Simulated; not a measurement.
# CaO (Fm-3m): Bi_Ca, q = −1

Aim: the structure, spin and electronic states of Bi_Ca in CaO (Fm-3m) with charge −1. The model is a cell of 54 host atoms with 1 Ca taken out and 1 Bi put in.

Method: plane-wave PAW DFT, r2SCAN; relaxation and single points of a defect supercell at fixed charge in a uniform background.

## 1. The starting structure

The cell holds 54 atoms: 26 Ca, 27 O and 1 Bi. Its edges and angles: a = 10.173 Å, b = 10.173 Å, c = 10.173 Å, α = 60.0°, β = 60.0°, γ = 60.0°. It derives from CaO (space group Fm-3m). Nearest the centre at fractional (0.667, 0.667, 0.333): Bi51 at 0.00 Å, O28 at 2.40 Å, O44 at 2.40 Å, O32 at 2.40 Å, O34 at 2.40 Å, O46 at 2.40 Å, O50 at 2.40 Å, Ca21 at 3.39 Å. The cell carries charge −1.

Structure file:

```xyz
54
Lattice="0.0000 7.1931 7.1931 7.1931 0.0000 7.1931 7.1931 7.1931 0.0000" Properties=species:S:1:pos:R:3 pbc="T T T"
Ca    0.0000    0.0000    0.0000
O     2.3977    2.3977    2.3977
Ca    2.3977    2.3977    0.0000
O     4.7954    4.7954    2.3977
Ca    4.7954    4.7954    0.0000
O     7.1931    7.1931    2.3977
Ca    2.3977    0.0000    2.3977
O     4.7954    2.3977    4.7954
Ca    4.7954    2.3977    2.3977
O     7.1931    4.7954    4.7954
Ca    7.1931    4.7954    2.3977
O     9.5908    7.1931    4.7954
Ca    4.7954    0.0000    4.7954
O     7.1931    2.3977    7.1931
Ca    7.1931    2.3977    4.7954
O     9.5908    4.7954    7.1931
Ca    9.5908    4.7954    4.7954
O    11.9885    7.1931    7.1931
Ca    0.0000    2.3977    2.3977
O     2.3977    4.7954    4.7954
Ca    2.3977    4.7954    2.3977
O     4.7954    7.1931    4.7954
Ca    4.7954    7.1931    2.3977
O     7.1931    9.5908    4.7954
Ca    2.3977    2.3977    4.7954
O     4.7954    4.7954    7.1931
Ca    4.7954    4.7954    4.7954
O     7.1931    7.1931    7.1931
Ca    7.1931    7.1931    4.7954
O     9.5908    9.5908    7.1931
Ca    4.7954    2.3977    7.1931
O     7.1931    4.7954    9.5908
Ca    7.1931    4.7954    7.1931
O     9.5908    7.1931    9.5908
Ca    9.5908    7.1931    7.1931
O    11.9885    9.5908    9.5908
Ca    0.0000    4.7954    4.7954
O     2.3977    7.1931    7.1931
Ca    2.3977    7.1931    4.7954
O     4.7954    9.5908    7.1931
Ca    4.7954    9.5908    4.7954
O     7.1931   11.9885    7.1931
Ca    2.3977    4.7954    7.1931
O     4.7954    7.1931    9.5908
Ca    4.7954    7.1931    7.1931
O     7.1931    9.5908    9.5908
Ca    7.1931    9.5908    7.1931
O     9.5908   11.9885    9.5908
Ca    4.7954    4.7954    9.5908
O     7.1931    7.1931   11.9885
Bi    7.1931    7.1931    9.5908
O     9.5908    9.5908   11.9885
Ca    9.5908    9.5908    9.5908
O    11.9885   11.9885   11.9885
```

Screening for the image-charge correction: ε∞ = 3.85, ε0 = 16.67, computed on the host (DFPT, PBEsol, on the r2SCAN cell), and a cell off the functional's own equilibrium shifts the ionic part.

The cell's shortest repeat is 10.2 Å.

## 2. Relaxation, r2SCAN

Each atom starts 0.05 Å or so off its site in a random direction: a symmetric start keeps its symmetry, and would miss off-centre moves and Jahn–Teller distortions. Forces are taken at one point at (¼, ¼, ¼). The cell holds 1 electron more than the neutral one, with a uniform background that keeps it neutral on the whole.

Input file qm1.relax/input.yaml:

```yaml
crystal:
  lattice:
    - [0.0, 2.39769239, 2.39769239]
    - [2.39769239, 0.0, 2.39769239]
    - [2.39769239, 2.39769239, 0.0]
  atoms:
    - { symbol: Ca, position: [0.0, 0.0, 0.0] }
    - { symbol: O, position: [0.5, 0.5, 0.5] }
  supercell: [3, 3, 3]
  defects: [{ substitution: { at: 50, symbol: Bi } }]
total_charge: -1
basis:
  ecutwfc: 500
  xc_grid: 2
hamiltonian:
  xc: r2scan
  pseudopotentials: { kind: paw, paw: { folder: soft_1 } }
kpoints:
  mp_grid: { grid: [1, 1, 1], shift: [0.25, 0.25, 0.25] }
scf:
  occupations: { method: fixed }
  max_iter: 100
output:
  forces: true
  charged_corrections: { epsilon: 3.85, static_epsilon: 16.67 }
relax:
  f_tol: 0.02
  max_steps: 80
  random_displacement: { amplitude: 0.05, seed: 9000 }
checkpoint:
  write: "../qm1.relax.run"
  compress: false
  write_wavefunctions: true
  write_every: 100000
```

The run is started by

```
$ dft run input.yaml --threads 4 --pin off --max-ram 7536MiB --backend cpu --events-out ev --progress --plain --runs-dir out
```

Numbers of over 12 decimals in the logs are rounded to 6 here.

The log of the run:

```text
[... repeated set-up lines and file paths are left out, and long positions are rounded to six places ...]
Engine: dft, aarch64-unknown-linux-gnu
Pseudopotentials: kind: paw
Pseudopotential: Ca, paw, valence charge 10, recommended cutoff 500 eV (meta_gga), soft_1/Ca.paw
Pseudopotential: O, paw, valence charge 6, recommended cutoff 500 eV (meta_gga), soft_1/O.paw
Pseudopotential: Bi, paw, valence charge 15, recommended cutoff 500 eV (meta_gga), soft_1/Bi.paw
Functional definition: r2SCAN
  parameter k0 = 0.174
  parameter k1 = 0.065
  parameter a1 = 4.9479
  exchange = r2scan_x(k0 = k0, k1 = k1, a1 = a1)
  correlation = r2scan_c
Crystal: 54 atoms, lattice volume = 744.345 Å³
Basis set: ecut = 500 eV, 18883 PW (Γ), exchange–correlation on 150×150×150 points (8 copies of the dense FFT grid, shifted against one another)
Bands: 273, of which v1, the nominal top of the filled ones, is band 219 counted from 1 (218 counted from 0)
Symmetry: 1 space group operations
k-points: 1
Non-local potential: Ca, projectors of the file, l = 0: 3, l = 1: 2, l = 2: 2
Non-local potential: O, projectors of the file, l = 0: 2, l = 1: 2, l = 2: 1
Non-local potential: Bi, projectors of the file, l = 0: 2, l = 1: 2, l = 2: 2, l = 3: 1
PAW form: soft (Blöchl's): semilocal exchange-correlation on the pseudo side does not see the compensation charge
PAW frozen core: Ca, regenerated for the run's functional (the file was generated under x = pbe(κ = 0.804, μ = 0.219515), c = pbe(β = 0.066725))
PAW frozen core: O, regenerated for the run's functional (the file was generated under x = pbe(κ = 0.804, μ = 0.219515), c = pbe(β = 0.066725))
PAW frozen core: Bi, regenerated for the run's functional (the file was generated under x = pbe(κ = 0.804, μ = 0.219515), c = pbe(β = 0.066725))
PAW one-centre angular grid: Ca, 302 points (default); XC on 160 Gauss nodes
PAW one-centre angular grid: O, 302 points (default); XC on 160 Gauss nodes
PAW one-centre angular grid: Bi, 590 points (default); XC on 160 Gauss nodes
Initial density: superposition of atomic densities (chi_scale 0.1, normalization cell, long waves kept (reshape's long-wave potential 0.21 eV rms))
Initial wavefunctions: pseudopotential atomic-orbital guess
Functional: x = r2scan, c = r2scan; τ floored in thin density (d = 2e-4 eV/Å³)
SCF iter   1: F=—  HF=-75221.876198 eV  |F-HF|=—  |Δ(HF+E_count)|=         —  Δρ=9.12e-2  dr2=7.17e1  dr2_τ=1.38e0  ethr=3.10e-3  ⟨swp⟩=10.0  Hψ=1162  notcnv=0  defer=54
preconditioner: auto → Resta (q_TF=auto, 2.498 Å⁻¹)  ε∞=3.2  [insulator: Δε(μ)=0.054 eV  Ē_g=18.190 eV  n_scr=180 (ndim 8)  ℏωp=26.7 eV  f_vac=0.000  ε∞_Penn≈3.2]
SCF iter   2: F=—  HF=-75211.803159 eV  |F-HF|=—  |Δ(HF+E_count)|=    1.01e1  Δρ=3.78e-2  dr2=1.35e1  dr2_τ=1.85e0  ethr=3.10e-3  ⟨swp⟩=6.0  Hψ=529  notcnv=0  defer=50
SCF iter   3: F=—  HF=-75210.780712 eV  |F-HF|=—  |Δ(HF+E_count)|=    1.02e0  Δρ=1.76e-2  dr2=2.69e0  dr2_τ=1.99e-1  ethr=3.08e-3  ⟨swp⟩=2.0  Hψ=406  notcnv=0  defer=52
SCF iter   4: F=—  HF=-75211.519465 eV  |F-HF|=—  |Δ(HF+E_count)|=   7.39e-1  Δρ=7.95e-3  dr2=5.56e-1  dr2_τ=2.45e-2  ethr=6.15e-4  ⟨swp⟩=6.0  Hψ=643  notcnv=0  defer=52
SCF iter   5: F=—  HF=-75211.633796 eV  |F-HF|=—  |Δ(HF+E_count)|=   1.14e-1  Δρ=5.73e-3  dr2=5.23e-1  dr2_τ=2.02e-2  ethr=1.27e-4  ⟨swp⟩=4.0  Hψ=407  notcnv=0  defer=52
SCF iter   6: F=—  HF=-75211.595089 eV  |F-HF|=—  |Δ(HF+E_count)|=   3.87e-2  Δρ=1.68e-3  dr2=4.08e-2  dr2_τ=1.77e-3  ethr=1.19e-4  ⟨swp⟩=3.0  Hψ=315  notcnv=0  defer=52
SCF iter   7: F=—  HF=-75211.593600 eV  |F-HF|=—  |Δ(HF+E_count)|=   1.49e-3  Δρ=6.24e-4  dr2=4.00e-3  dr2_τ=1.22e-4  ethr=9.32e-6  ⟨swp⟩=3.0  Hψ=297  notcnv=0  defer=52
SCF iter   8: F=—  HF=-75211.595103 eV  |F-HF|=—  |Δ(HF+E_count)|=   1.50e-3  Δρ=2.77e-4  dr2=7.32e-4  dr2_τ=3.08e-5  ethr=9.14e-7  ⟨swp⟩=3.0  Hψ=313  notcnv=0  defer=52
SCF iter   9: F=—  HF=-75211.595253 eV  |F-HF|=—  |Δ(HF+E_count)|=   1.49e-4  Δρ=3.13e-4  dr2=7.11e-4  dr2_τ=5.89e-5  ethr=1.67e-7  ⟨swp⟩=3.0  Hψ=557  notcnv=0  defer=52
SCF iter  10: F=—  HF=-75211.595142 eV  |F-HF|=—  |Δ(HF+E_count)|=   1.11e-4  Δρ=4.77e-5  dr2=1.84e-5  dr2_τ=1.74e-6  ethr=1.62e-7  ⟨swp⟩=2.0  Hψ=338  notcnv=0  defer=52
SCF iter  11: F=-75211.595140 eV  HF=-75211.595143 eV  |F-HF|=2.72e-6  |Δ(HF+E_count)|=   9.72e-7  Δρ=2.60e-5  dr2=5.78e-6  dr2_τ=4.58e-7  ethr=2.28e-9  ⟨swp⟩=9.0  Hψ=775  notcnv=0
SCF 1 converged in 11 iterations: F = -75211.595140 eV  dr2 = 5.78e-6
  greatest PAW one-centre occupation: 0.995 electrons in one spin orbital (limit 2), on the Ca atom at site 36 (counted from 0), in its partial waves of l = 0
relax step   1: F+E_penalty+E_count = -75211.59513978 eV  Δ(F+E_penalty+E_count) = +0.000e0 eV  max|allowed force component| = 9.036e-1 eV/Å  Δτ_max = 0.0000 Å  (11 SCF iters, dr2 threshold 1.00e-5 eV, accepted)
[... the SCF cycles and remarks between the steps are left out from here to the last step ...]
relax step   2: F+E_penalty+E_count = -75211.83549340 eV  Δ(F+E_penalty+E_count) = -2.404e-1 eV  max|allowed force component| = 1.400e0 eV/Å  Δτ_max = 0.1944 Å  (8 SCF iters, dr2 threshold 5.10e-5 eV, accepted)
relax step   3: F+E_penalty+E_count = -75213.02267368 eV  Δ(F+E_penalty+E_count) = -1.187e0 eV  max|allowed force component| = 1.080e0 eV/Å  Δτ_max = 0.2000 Å  (7 SCF iters, dr2 threshold 1.00e-4 eV, accepted)
relax step   4: F+E_penalty+E_count = -75212.99369709 eV  Δ(F+E_penalty+E_count) = +2.898e-2 eV  max|allowed force component| = 1.036e0 eV/Å  Δτ_max = 0.1952 Å  (7 SCF iters, dr2 threshold 1.00e-4 eV, rejected (line search))
relax step   5: F+E_penalty+E_count = -75213.43935673 eV  Δ(F+E_penalty+E_count) = -4.167e-1 eV  max|allowed force component| = 4.177e-1 eV/Å  Δτ_max = 0.0960 Å  (9 SCF iters, accepted)
relax step   6: F+E_penalty+E_count = -75213.49699445 eV  Δ(F+E_penalty+E_count) = -5.764e-2 eV  max|allowed force component| = 1.915e-1 eV/Å  Δτ_max = 0.1000 Å  (6 SCF iters, dr2 threshold 2.61e-5 eV, accepted)
relax step   7: F+E_penalty+E_count = -75213.54140679 eV  Δ(F+E_penalty+E_count) = -4.441e-2 eV  max|allowed force component| = 2.289e-1 eV/Å  Δτ_max = 0.1120 Å  (7 SCF iters, dr2 threshold 5.49e-6 eV, accepted)
relax step   8: F+E_penalty+E_count = -75213.56943620 eV  Δ(F+E_penalty+E_count) = -2.803e-2 eV  max|allowed force component| = 3.055e-1 eV/Å  Δτ_max = 0.0629 Å  (6 SCF iters, dr2 threshold 1.10e-5 eV, accepted)
relax step   9: F+E_penalty+E_count = -75213.44738065 eV  Δ(F+E_penalty+E_count) = +1.221e-1 eV  max|allowed force component| = 5.955e-1 eV/Å  Δτ_max = 0.1827 Å  (7 SCF iters, dr2 threshold 9.34e-5 eV, rejected (line search))
relax step  10: F+E_penalty+E_count = -75213.58592106 eV  Δ(F+E_penalty+E_count) = -1.648e-2 eV  max|allowed force component| = 8.259e-2 eV/Å  Δτ_max = 0.0311 Å  (9 SCF iters, accepted)
relax step  11: F+E_penalty+E_count = -75213.59106835 eV  Δ(F+E_penalty+E_count) = -5.147e-3 eV  max|allowed force component| = 3.340e-2 eV/Å  Δτ_max = 0.0251 Å  (7 SCF iters, dr2 threshold 4.98e-7 eV, accepted)
relax step  12: F+E_penalty+E_count = -75213.59083050 eV  Δ(F+E_penalty+E_count) = +2.378e-4 eV  max|allowed force component| = 3.577e-2 eV/Å  Δτ_max = 0.0128 Å  (7 SCF iters, rejected (line search))
SCF iter   1: F=—  HF=-75213.587558 eV  |F-HF|=—  |Δ(HF+E_count)|=         —  Δρ=4.69e-4  dr2=1.34e-3  dr2_τ=1.70e-2  ethr=2.37e-6  ⟨swp⟩=5.0  Hψ=594  notcnv=0  defer=52
SCF iter   2: F=—  HF=-75213.590560 eV  |F-HF|=—  |Δ(HF+E_count)|=   3.00e-3  Δρ=2.07e-4  dr2=2.54e-4  dr2_τ=3.23e-5  ethr=3.06e-7  ⟨swp⟩=2.0  Hψ=513  notcnv=0  defer=52
SCF iter   3: F=—  HF=-75213.590494 eV  |F-HF|=—  |Δ(HF+E_count)|=   6.62e-5  Δρ=1.03e-4  dr2=6.50e-5  dr2_τ=1.08e-5  ethr=5.81e-8  ⟨swp⟩=2.0  Hψ=412  notcnv=0  defer=52
SCF iter   4: F=—  HF=-75213.591976 eV  |F-HF|=—  |Δ(HF+E_count)|=   1.48e-3  Δρ=2.78e-5  dr2=3.91e-6  dr2_τ=6.72e-7  ethr=1.48e-8  ⟨swp⟩=2.0  Hψ=327  notcnv=0  defer=49
SCF iter   5: F=—  HF=-75213.591978 eV  |F-HF|=—  |Δ(HF+E_count)|=   2.35e-6  Δρ=7.97e-6  dr2=4.40e-7  dr2_τ=8.18e-8  ethr=8.94e-10  ⟨swp⟩=2.0  Hψ=441  notcnv=0  defer=49
SCF iter   6: F=-75213.591978 eV  HF=-75213.591978 eV  |F-HF|=3.12e-8  |Δ(HF+E_count)|=   1.42e-8  Δρ=3.97e-6  dr2=8.37e-8  dr2_τ=1.19e-8  ethr=2.28e-11  ⟨swp⟩=4.0  Hψ=798  notcnv=0
SCF 13 converged in 6 iterations: F = -75213.591978 eV  dr2 = 8.37e-8
relax step  13: F+E_penalty+E_count = -75213.59197809 eV  Δ(F+E_penalty+E_count) = -9.097e-4 eV  max|allowed force component| = 8.898e-3 eV/Å  Δτ_max = 0.0063 Å  (6 SCF iters, accepted)
NSCF: frozen V_eff on 1 k-points
the band table was solved once a step of the walk had ended and its energy, with any forces and stress, was formed, with the checks that follow a solve (1239 applications of the Hamiltonian). They found nothing against the state; [...]
iter 1 solved again at ethr=1.90e-11 eV; its pass at ethr=3.10e-3 eV (dr2=8.34e-8 eV) is discarded
SCF iter   1: F=—  HF=-75213.591978 eV  |F-HF|=—  |Δ(HF+E_count)|=         —  Δρ=3.96e-6  dr2=8.37e-8  dr2_τ=1.19e-8  ethr=1.90e-11  ⟨swp⟩=1.0  Hψ=758  notcnv=0
SCF iter   2: F=-75213.591978 eV  HF=-75213.591978 eV  |F-HF|=2.17e-9  |Δ(HF+E_count)|=   2.94e-9  Δρ=1.78e-6  dr2=1.60e-8  dr2_τ=3.21e-9  ethr=1.90e-11  ⟨swp⟩=4.0  Hψ=691  notcnv=0
SCF 14 converged in 2 iterations: F = -75213.591978 eV  dr2 = 1.60e-8
NSCF: frozen V_eff on 1 k-points
the band table was solved once a step of the walk had ended and its energy, with any forces and stress, was formed, with the checks that follow a solve (884 applications of the Hamiltonian). They found nothing against the state; [...]
SCF converged after 2 iterations
Free energy (F): -75213.591978 eV
Harris-Foulkes:  -75213.591978 eV  (|F-HF|=2.17e-9)
Internal energy: -75213.591978 eV  (E = F + TS)
E sigma→0 (E₀):  -75213.591978 eV
Fermi energy:    10.955213 eV
--- Per-component energies (eV) ---
  E_band       = -2935.881911
  E_kinetic    = 11550.444045
  E_local      = -24425.715137  (includes V_loc(G=0)·N_el)
  E_nonlocal   = 4139.218535
  E_hartree    = 8165.705115
  E_xc         = -5430.919816
  E_vxc        = -7674.829745  (∫ρ·V_xc dr)
  E_paw        = -37785.537892  (= ΣΔE_a)
  E_vpaw       = -3327.791642  (= ΣTr[D̂ρ^β])
  E_aug_tail   = 0.007363  (compensation charges beyond the density's cutoff)
  E_vtau       = 471.373975  (kinetic-family band-sum trace: ∫τ·v_τ [+ j·A + Jᵃ·Aᵃ] dr)
  E_ewald      = -31421.069839
  E_core_change = -5.724353  (= ΣΔE_core)
  E_smearing   = -0.000000  (= −TS)
  E_closure    = 0.000000  (closes the sum)
  E_deformation_potential = -19.427584  (in the stress; not in F)
  Σ components = -75213.591978   (vs F -75213.591978, Δ=0.00e0)
--- Forces (eV/Å), atoms counted from 1 ---
  atom   1  Ca    -0.00091579     0.00048001     0.00299356
  atom   2  O     -0.00157250    -0.00113235     0.00219208
  [... 25 atoms left out ...]
  atom  28  O     -0.00071268     0.00003994     0.00345375
  [... 3 atoms left out ...]
  atom  32  O     -0.00381195     0.00482123    -0.00121274
  atom  33  Ca     0.00285324    -0.00225563    -0.00224606
  atom  34  O     -0.00262962     0.00723820     0.00731884
  atom  35  Ca     0.00090027     0.00089721    -0.00144917
  [... 8 atoms left out ...]
  atom  44  O      0.00397161    -0.00068265     0.00091393
  atom  45  Ca    -0.00128756     0.00212136    -0.00231440
  atom  46  O      0.00532013    -0.00173150     0.00680904
  [... 3 atoms left out ...]
  atom  50  O      0.00584056     0.00891360    -0.00512916
  atom  51  Bi     0.00038544    -0.00183064    -0.00184356
  [... 3 atoms left out ...]
  max |Σ_I F_I| component: 1.87e-3 eV/Å
--- Charged-cell corrections in eV (Makov–Payne, q = -1.000 e, ε = 16.670) ---
  F (periodic)     = -75213.591978  (uncorrected; the corrections below are reported, never added to it)
  E_corr1          = +0.137647  (monopole, q²α_M/2εL)
  F Makov-Payne    = -75213.454331  (F + E_corr1; no measured alignment; for a localised charge, not one spread in a band: unchecked)
  no potential alignment in this run, which stands beside a crystal: run the host's input off dft write-host-input, and read the two finished runs by dft place-levels (neither reads a slab, a wire or a sheet, whose cell leaves a vacuum)
--- Band table (eV) ---
  k-point 0: bands = ["-31.4587", "-31.4395", "-31.4224", "-31.4216", [... 265 left out ...] "16.0760", "16.1063", "16.1067", "16.1450"]
--- Relaxed structure (13 steps of the walk, 10 accepted, 0 SCFs on fresh bases) ---
  F+E_penalty+E_count = -75213.59197809 eV   max|allowed force component| = 8.898e-3 eV/Å
  atoms:
    - { symbol: Ca, position: [0.001067, 0.001033, -0.003587] }
    - { symbol: O, position: [0.166796, 0.166779, 0.164872] }
    [... 25 atoms left out ...]
    - { symbol: O, position: [0.484280, 0.484246, 0.520702] }
    [... 3 atoms left out ...]
    - { symbol: O, position: [0.484262, 0.854126, 0.150965] }
    - { symbol: Ca, position: [0.341370, 0.667863, 0.334534] }
    - { symbol: O, position: [0.467381, 0.845945, 0.512673] }
    - { symbol: Ca, position: [0.330331, 0.663769, 0.668796] }
    [... 8 atoms left out ...]
    - { symbol: O, position: [0.854085, 0.484240, 0.150974] }
    - { symbol: Ca, position: [0.667922, 0.341286, 0.334547] }
    - { symbol: O, position: [0.845972, 0.467357, 0.512698] }
    [... 3 atoms left out ...]
    - { symbol: O, position: [0.846067, 0.846109, 0.133778] }
    - { symbol: Bi, position: [0.687463, 0.687406, 0.353947] }
    [... 3 atoms left out ...]
```

Run time: 3.9 min. Hardware: 4 threads of Arm Neoverse V1, shared host; peak memory 1.9 GiB; 15 min of CPU time.

The steps of the relaxation:

```tsv
step	energy less that of the first step (eV)	largest force component (eV/Å)
1	0.0000	0.9035
2	-0.2404	1.4001
3	-1.4275	1.0802
4	-1.3986	1.0359
5	-1.8442	0.4177
6	-1.9019	0.1915
7	-1.9463	0.2289
8	-1.9743	0.3055
9	-1.8522	0.5955
10	-1.9908	0.0826
11	-1.9959	0.0334
12	-1.9957	0.0358
13	-1.9968	0.0089
```

Relaxation steps 4, 9, 12 were tried and not accepted.

The atoms that moved most (Å, from the sites as typed, ahead of the random displacement, the mean shift of all atoms taken out):

```tsv
atom	dx	dy	dz	length
Bi51	0.296	0.296	0.297	0.513
O50	-0.146	-0.147	0.181	0.276
O34	0.180	-0.146	-0.146	0.274
O46	-0.145	0.180	-0.146	0.274
O28	0.034	0.034	-0.229	0.234
O32	0.035	-0.228	0.034	0.233
O44	-0.228	0.034	0.034	0.233
Ca33	0.015	0.064	0.064	0.092
```

The largest force component ends at 0.0089 eV/Å, within the tolerance of 0.02 eV/Å. The energy fell by 2.00 eV, counted from the randomly displaced start.

Neighbours of Bi51 at the end:

```tsv
atom	distance (Å)
O46	2.366
O34	2.366
O50	2.367
O44	2.945
O32	2.945
O28	2.946
Ca53	3.039
Ca39	3.039
Ca15	3.039
```

[end of part 1 of 2]

[Logs are printed without paths, hosts, clocks, repeated set-up lines and the standing remarks that a program may print on its own settings, such as how far it seeks lower states.]

[Hosts, paths, dates, database ids (printed as entryN), source tags and the programs' standing remarks are cut or masked in the printed files.]

[A defect's name tells the site on which it was built; relaxed atoms can leave that site.]

[For some hosts the program warned that the k-mesh of the response run may be too coarse for force constants and the static dielectric constant; such warnings are not shown here.]
